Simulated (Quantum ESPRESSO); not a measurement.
# Bands by layer and vacuum level of monolayer T-VS2, part 2 of 5

Wanted: the bands by layer, the work function or ionisation potential, and valence spectra of monolayer T-VS2.

Quantum ESPRESSO 7.5; DFT, PBEsol, plane waves, ultrasoft GBRV pseudopotentials, scalar-relativistic.

So far. Step 2 (The crystal that the slab is cut from): The run ends at a pressure of -5.36 GPa, with forces up to 0.087 eV/Å.

## Step 3: Relaxation

System of this step: VS2. The cell holds 3 atoms: 2 S and 1 V. Cell: a = 3.269 Å, b = 3.269 Å, c = 17.846 Å, α = 90.0°, β = 90.0°, γ = 120.0°. It derives from VS2. How the cell was made: sheets cut from a layered crystal; 1 sheet. Regions: L1, 1 atom (1 S); L2, 1 atom (1 V); L3, 1 atom (1 S). Vacuum lies along c.

The cut or typed positions aren't at rest, and spectra shift with geometry, so the relaxation comes first. A dispersion term is on.

Contents of relax.in:

```
&control
  calculation = 'relax'
  prefix = 'pes'
  outdir = './tmp'
  pseudo_dir = './pp'
  tprnfor = .true.
  nstep = 45
  forc_conv_thr = 0.00117
/
&system
  ibrav = 0
  nat = 3
  ntyp = 2
  ecutwfc = 40.0
  ecutrho = 200.0
  occupations = 'smearing'
  nbnd = 21
  smearing = 'fd'
  degauss = 0.00367
  nspin = 2
  starting_magnetization(2) = 0.154
  vdw_corr = 'dft-d3'
  dftd3_version = 4
/
&electrons
  conv_thr = 3e-09
  mixing_beta = 0.3
  electron_maxstep = 120
  mixing_mode = 'local-TF'
/
&ions
/
ATOMIC_SPECIES
S 32.0600 s_pbesol_v1.4.uspp.F.UPF
V 50.9415 v_pbesol_v1.4.uspp.F.UPF
CELL_PARAMETERS angstrom
 3.268549883 0.000000000 0.000000000
 -1.634274942 2.830647232 0.000000000
 0.000000000 0.000000000 17.846142240
ATOMIC_POSITIONS crystal
S 0.333333333 0.666666667 0.579741106
V 0.666666667 0.333333333 0.500000000
S 0.000000000 0.000000000 0.420258894
K_POINTS automatic
12 12 1 0 0 0
```

Command:

```
> OMP_NUM_THREADS=1 mpirun -n 8 pw.x -nk 8 -in relax.in > relax.out
```

Output:

```text
[banner, memory and clock lines left out]
Program PWSCF v.7.5 starts

          URL

     Message from routine setup:
     using ibrav=0 with symmetry is DISCOURAGED, use correct ibrav instead

     G-vector sticks info

     bravais-lattice index     =            0
     lattice parameter (alat)  =       6.1767  a.u.
     unit-cell volume          =    1114.2479 (a.u.)^3
     number of atoms/cell      =            3
     number of atomic types    =            2
     number of electrons       =        25.00
     number of Kohn-Sham states=           21
     kinetic-energy cutoff     =      40.0000  Ry
     charge density cutoff     =     200.0000  Ry
     scf convergence threshold =      3.0E-09
     mixing beta               =       0.3000
     number of iterations used =            8  local-TF  mixing
     energy convergence thresh.=      1.0E-04
     force convergence thresh. =      1.2E-03
     Exchange-correlation= SLA  PW   PSX  PSC
                           (   1   4  10   8   0   0   0)
     nstep                     =           45

     celldm(1)=   6.176664  celldm(2)=   0.000000  celldm(3)=   0.000000
     celldm(4)=   0.000000  celldm(5)=   0.000000  celldm(6)=   0.000000

     crystal axes: (cart. coord. in units of alat)
               a(1) = (   1.000000   0.000000   0.000000 )
               a(2) = (  -0.500000   0.866025   0.000000 )
               a(3) = (   0.000000   0.000000   5.459957 )

     reciprocal axes: (cart. coord. in units 2 pi/alat)
               b(1) = (  1.000000  0.577350 -0.000000 )
               b(2) = (  0.000000  1.154701  0.000000 )
               b(3) = (  0.000000 -0.000000  0.183152 )

     PseudoPot. # 1 for S  read from file:
     ./pp/s_pbesol_v1.4.uspp.F.UPF
     Pseudo is Ultrasoft + core correction, Zval =  6.0
     Generated by new atomic code, or converted to UPF format
     Using radial grid of  907 points,  6 beta functions with:
                l(1) =   0
                l(2) =   0
                l(3) =   1
                l(4) =   1
                l(5) =   2
                l(6) =   2
     Q(r) pseudized with  8 coefficients,  rinner =    1.300   1.300   1.300
                                                       1.300   1.300

     PseudoPot. # 2 for V  read from file:
     ./pp/v_pbesol_v1.4.uspp.F.UPF
     Pseudo is Ultrasoft + core correction, Zval = 13.0
     Generated by new atomic code, or converted to UPF format
     Using radial grid of  853 points,  6 beta functions with:
                l(1) =   0
                l(2) =   0
                l(3) =   1
                l(4) =   1
                l(5) =   2
                l(6) =   2
     Q(r) pseudized with  8 coefficients,  rinner =    1.100   1.100   1.100
                                                       1.100   1.100

     atomic species   valence    mass     pseudopotential
     S                 6.00    32.06000     S ( 1.00)
     V                13.00    50.94150     V ( 1.00)

     Starting magnetic structure
     atomic species   magnetization
     S               0.000
     V               0.154

     12 Sym. Ops., with inversion, found ( 6 have fractional translation)

   Cartesian axes

     site n.     atom                  positions (alat units)
         1        S      tau(   1) = (  -0.0000000   0.5773503   3.1653616  )
         2        V      tau(   2) = (   0.5000000   0.2886751   2.7299786  )
         3        S      tau(   3) = (   0.0000000   0.0000000   2.2945955  )

     DFT-D3 Dispersion Correction (3-body terms):
       Reference C6 values for interpolation:

         atom   Coordination number   C6
         S          0.000           268.01
         S          0.995           261.99
         S          1.990           251.62
         V          0.000          2232.20
         V          1.914           580.29
         V          2.911           538.67

       Values used:

         atom   Coordination number  R0_AB[au]  C6      C8
         S          3.507            3.128    251.62  12327.25
         V          8.712            3.516    538.67  59684.75
         S          3.507            3.128    251.62  12327.25

         Molecular C6 ( Ry / a.u.^6 ) =      2992.93

     number of k points=    19  Fermi-Dirac smearing, width (Ry)=  0.0037
                       cart. coord. in units 2pi/alat
        k(    1) = (   0.0000000   0.0000000   0.0000000), wk =   0.0069444
        k(    2) = (   0.0000000   0.0962250   0.0000000), wk =   0.0416667
        k(    3) = (   0.0000000   0.1924501   0.0000000), wk =   0.0416667
        k(    4) = (   0.0000000   0.2886751   0.0000000), wk =   0.0416667
        k(    5) = (   0.0000000   0.3849002   0.0000000), wk =   0.0416667
        k(    6) = (   0.0000000   0.4811252   0.0000000), wk =   0.0416667
        k(    7) = (   0.0000000  -0.5773503   0.0000000), wk =   0.0208333
        k(    8) = (   0.0833333   0.1443376   0.0000000), wk =   0.0416667
        k(    9) = (   0.0833333   0.2405626   0.0000000), wk =   0.0833333
        k(   10) = (   0.0833333   0.3367877   0.0000000), wk =   0.0833333
        k(   11) = (   0.0833333   0.4330127   0.0000000), wk =   0.0833333
        k(   12) = (   0.0833333   0.5292377   0.0000000), wk =   0.0833333
        k(   13) = (   0.1666667   0.2886751   0.0000000), wk =   0.0416667
        k(   14) = (   0.1666667   0.3849002   0.0000000), wk =   0.0833333
        k(   15) = (   0.1666667   0.4811252   0.0000000), wk =   0.0833333
        k(   16) = (   0.1666667   0.5773503   0.0000000), wk =   0.0416667
        k(   17) = (   0.2500000   0.4330127   0.0000000), wk =   0.0416667
        k(   18) = (   0.2500000   0.5292377   0.0000000), wk =   0.0833333
        k(   19) = (   0.3333333   0.5773503   0.0000000), wk =   0.0138889

     Dense  grid:    53095 G-vectors     FFT dimensions: (  27,  27, 160)

     Smooth grid:    38199 G-vectors     FFT dimensions: (  27,  27, 135)

     Generating pointlists ...
     new r_m :   0.2983 (alat units)  1.8424 (a.u.) for type    1
     new r_m :   0.2983 (alat units)  1.8424 (a.u.) for type    2

     Initial potential from superposition of free atoms

     starting charge      24.9988, renormalised to      25.0000

     negative rho (up, down):  1.104E-03 8.091E-04
     Starting wfcs are   18 randomized atomic wfcs +    3 random wfcs

     per-process dynamical memory:    65.4 Mb

     Self-consistent Calculation

     iteration #  1     ecut=    40.00 Ry     beta= 0.30
     Davidson diagonalization with overlap
     ethr =  1.00E-02,  avg # of iterations =  6.9

[...]
S                0.3333333330        0.6666666670        0.5789943685
V                0.6666666670        0.3333333330        0.5000000000
S               -0.0000000000       -0.0000000000        0.4210056315

     XML data file
     NEW-OLD atomic charge density approx. for the potential

[...]
Generating pointlists ...

     per-process dynamical memory:    84.5 Mb

     Self-consistent Calculation

[...]
Threshold (ethr) on eigenvalues was too large:
     Diagonalizing with lowered threshold

[...]
total energy              =    -193.24519466 Ry
[...]
iteration #  4     ecut=    40.00 Ry     beta= 0.30
     Davidson diagonalization with overlap
     ethr =  4.39E-09,  avg # of iterations =  2.0

[...]
total energy              =    -193.24519490 Ry
     estimated scf accuracy    <       0.00000002 Ry

     total magnetization       =     0.60 Bohr mag/cell
     absolute magnetization    =     0.77 Bohr mag/cell

     iteration #  5     ecut=    40.00 Ry     beta= 0.30
     Davidson diagonalization with overlap
     ethr =  6.92E-11,  avg # of iterations =  4.0

     negative rho (up, down):  9.141E-04 1.600E-03

     total energy              =    -193.24519494 Ry
     estimated scf accuracy    <       0.00000001 Ry

     total magnetization       =     0.60 Bohr mag/cell
     absolute magnetization    =     0.77 Bohr mag/cell

     iteration #  6     ecut=    40.00 Ry     beta= 0.30
     Davidson diagonalization with overlap
     ethr =  4.41E-11,  avg # of iterations =  1.3

     negative rho (up, down):  9.146E-04 1.600E-03

     total energy              =    -193.24519495 Ry
     estimated scf accuracy    <          6.4E-09 Ry

     total magnetization       =     0.60 Bohr mag/cell
     absolute magnetization    =     0.77 Bohr mag/cell

     iteration #  7     ecut=    40.00 Ry     beta= 0.30
     Davidson diagonalization with overlap
     ethr =  2.54E-11,  avg # of iterations =  2.0

     negative rho (up, down):  9.160E-04 1.603E-03

     total energy              =    -193.24519496 Ry
     estimated scf accuracy    <          2.6E-09 Ry

     total magnetization       =     0.60 Bohr mag/cell
     absolute magnetization    =     0.77 Bohr mag/cell

     iteration #  8     ecut=    40.00 Ry     beta= 0.30
     Davidson diagonalization with overlap
     ethr =  1.03E-11,  avg # of iterations =  1.9

     negative rho (up, down):  9.166E-04 1.604E-03

     total energy              =    -193.24519496 Ry
     estimated scf accuracy    <          6.6E-10 Ry

     total magnetization       =     0.60 Bohr mag/cell
     absolute magnetization    =     0.77 Bohr mag/cell

     iteration #  9     ecut=    40.00 Ry     beta= 0.30
     Davidson diagonalization with overlap
     ethr =  2.65E-12,  avg # of iterations =  2.0

     negative rho (up, down):  9.177E-04 1.604E-03

     total energy              =    -193.24519497 Ry
     estimated scf accuracy    <          1.3E-10 Ry

     total magnetization       =     0.60 Bohr mag/cell
     absolute magnetization    =     0.77 Bohr mag/cell

     iteration # 10     ecut=    40.00 Ry     beta= 0.30
     Davidson diagonalization with overlap
     ethr =  5.38E-13,  avg # of iterations =  1.9

     negative rho (up, down):  9.178E-04 1.604E-03

     total energy              =    -193.24519497 Ry
     estimated scf accuracy    <          3.1E-11 Ry

     total magnetization       =     0.60 Bohr mag/cell
     absolute magnetization    =     0.77 Bohr mag/cell

     iteration # 11     ecut=    40.00 Ry     beta= 0.30
     Davidson diagonalization with overlap
     ethr =  1.23E-13,  avg # of iterations =  2.0

     negative rho (up, down):  9.181E-04 1.605E-03

     Magnetic moment per site  (integrated on atomic sphere of radius R)
     atom   1 (R=0.298)  charge=  3.9728  magn= -0.0265
     atom   2 (R=0.298)  charge= 10.6853  magn=  0.5480
     atom   3 (R=0.298)  charge=  3.9728  magn= -0.0265

     End of self-consistent calculation

 ------ SPIN UP ------------

[...]
k = 0.0000-0.5774 0.0000 (  4768 PWs)   bands (ev):

[...]
------ SPIN DOWN ----------

[...]
k = 0.0000-0.5774 0.0000 (  4768 PWs)   bands (ev):

[...]
k = 0.0833 0.5292 0.0000 (  4766 PWs)   bands (ev):

[...]
2.6129   5.3677   5.6960   6.9762   7.4508

          k = 0.1667 0.2887 0.0000 (  4766 PWs)   bands (ev):

[...]
2.0596   5.5209   5.6924   6.4986   7.4044

          k = 0.1667 0.3849 0.0000 (  4762 PWs)   bands (ev):

[...]
2.3917   5.9438   6.3094   7.0985   7.3641

          k = 0.1667 0.4811 0.0000 (  4769 PWs)   bands (ev):

[...]
2.5075   5.8528   6.4933   7.2052   7.8738

          k = 0.1667 0.5774 0.0000 (  4752 PWs)   bands (ev):

   -65.3024 -39.3936 -39.3332 -39.1300 -13.2839 -13.1796  -6.5798  -5.6994
    -4.3931  -4.1951  -3.6763  -3.3716  -0.6026   0.1250   0.3969   1.6984
     2.4662   5.9780   6.0941   7.6464   7.9066

          k = 0.2500 0.4330 0.0000 (  4748 PWs)   bands (ev):

   -65.3031 -39.3815 -39.3372 -39.1313 -13.4500 -13.2198  -5.9236  -5.7867
    -4.5586  -4.1158  -4.1103  -3.1788  -0.3115   0.0870   0.2981   1.3649
     2.4568   6.2700   6.4836   7.3861   7.8435

          k = 0.2500 0.5292 0.0000 (  4756 PWs)   bands (ev):

   -65.3020 -39.3825 -39.3492 -39.1293 -13.2132 -13.1517  -6.1560  -5.7327
    -4.9708  -4.2104  -3.8332  -3.5347  -0.2613   0.1791   0.2675   1.5269
     2.2455   6.2841   6.6712   7.2694   8.6989

          k = 0.3333 0.5774 0.0000 (  4776 PWs)   bands (ev):

   -65.3017 -39.3682 -39.3682 -39.1285 -13.1267 -13.1267  -5.7503  -5.7503
    -5.6073  -4.1738  -3.7514  -3.7514  -0.1358   0.2107   0.2107   1.8167
     1.8167   6.3089   7.1433   7.1433   8.2890

     the Fermi energy is    -1.0182 ev

!    total energy              =    -193.24519497 Ry
     estimated scf accuracy    <          1.3E-11 Ry
     smearing contrib. (-TS)   =      -0.00120130 Ry
     internal energy E=F+TS    =    -193.24399367 Ry

     The total energy is F=E-TS. E is the sum of the following terms:
     one-electron contribution =    -895.34262766 Ry
     hartree contribution      =     447.66152510 Ry
     xc contribution           =     -36.08248243 Ry
     ewald contribution        =     290.56536940 Ry
     DFT-D3 Dispersion         =      -0.04577808 Ry

     total magnetization       =     0.60 Bohr mag/cell
     absolute magnetization    =     0.77 Bohr mag/cell

     convergence has been achieved in  11 iterations

     negative rho (up, down):  9.181E-04 1.605E-03

     Forces acting on atoms (cartesian axes, Ry/au):

     atom    1 type  1   force =     0.00000000    0.00000000    0.00002079
     atom    2 type  2   force =     0.00000000    0.00000000    0.00000000
     atom    3 type  1   force =     0.00000000   -0.00000000   -0.00002079

     Total force =     0.000029     Total SCF correction =     0.000009
     SCF correction compared to forces is large: reduce conv_thr to get better values
     Energy error            =      2.9E-05 Ry
     Gradient error          =      2.1E-05 Ry/Bohr

     bfgs converged in   4 scf cycles and   3 bfgs steps
     (criteria: energy <  1.0E-04 Ry, force <  1.2E-03 Ry/Bohr)

     End of BFGS Geometry Optimization

     Final energy             =    -193.2451949711 Ry

     File ./tmp/pes.bfgs deleted, as requested
Begin final coordinates

ATOMIC_POSITIONS (crystal)
S                0.3333333330        0.6666666670        0.5789943685
V                0.6666666670        0.3333333330        0.5000000000
S               -0.0000000000       -0.0000000000        0.4210056315
End final coordinates

     XML data file, charge density, pseudopotentials, collected wavefunctions

                                        0.00s GPU  (    1088 calls)
```

It took 2.1 min on 8 MPI ranks of Arm Neoverse N1, shared host; 17 min of CPU time.

Relaxation path:

| step | energy less that of the first step (eV) | largest force (eV/Å) |
| --- | --- | --- |
| 1 | 0.0000 | 0.1845 |
| 2 | -0.0012 | 0.1323 |
| 3 | -0.0021 | 0.0743 |
| 4 | -0.0025 | 0.0005 |

The atoms that moved most (Å):

| atom | dx | dy | dz | length |
| --- | --- | --- | --- | --- |
| S1 | 0.000 | 0.000 | -0.013 | 0.013 |
| S3 | 0.000 | 0.000 | 0.013 | 0.013 |

The relaxed structure:

```xyz
3
Lattice="3.2685 0.0000 0.0000 -1.6343 2.8306 0.0000 0.0000 0.0000 17.8461" Properties=species:S:1:pos:R:3
S     0.0000    1.8871   10.3328
V     1.6343    0.9435    8.9231
S     0.0000    0.0000    7.5133
```

This step gave:

```yaml
free_energy: -2629.2348 eV
fermi_energy: -1.018 eV
magnetization: 0.6 μB
site_moments: -0.0265, 0.548, -0.0265 μB
```

The relaxation ends 0.8 meV an atom lower, with a largest force of 5.3e-4 eV/Å.

[end of part 2 of 5]

[Logs are printed without paths, hosts, clocks, repeated set-up lines and the standing remarks that a program may print on its own settings, such as how far it seeks lower states.]

[Hosts, paths, dates, database ids (printed as entryN), source tags and the programs' standing remarks are cut or masked in the printed files.]

[Maps of the electrostatic potential energy from the unnamed code leave out the sawtooth potential of an applied field or a dipole correction, so their vacuum need not be flat; work functions include it.]
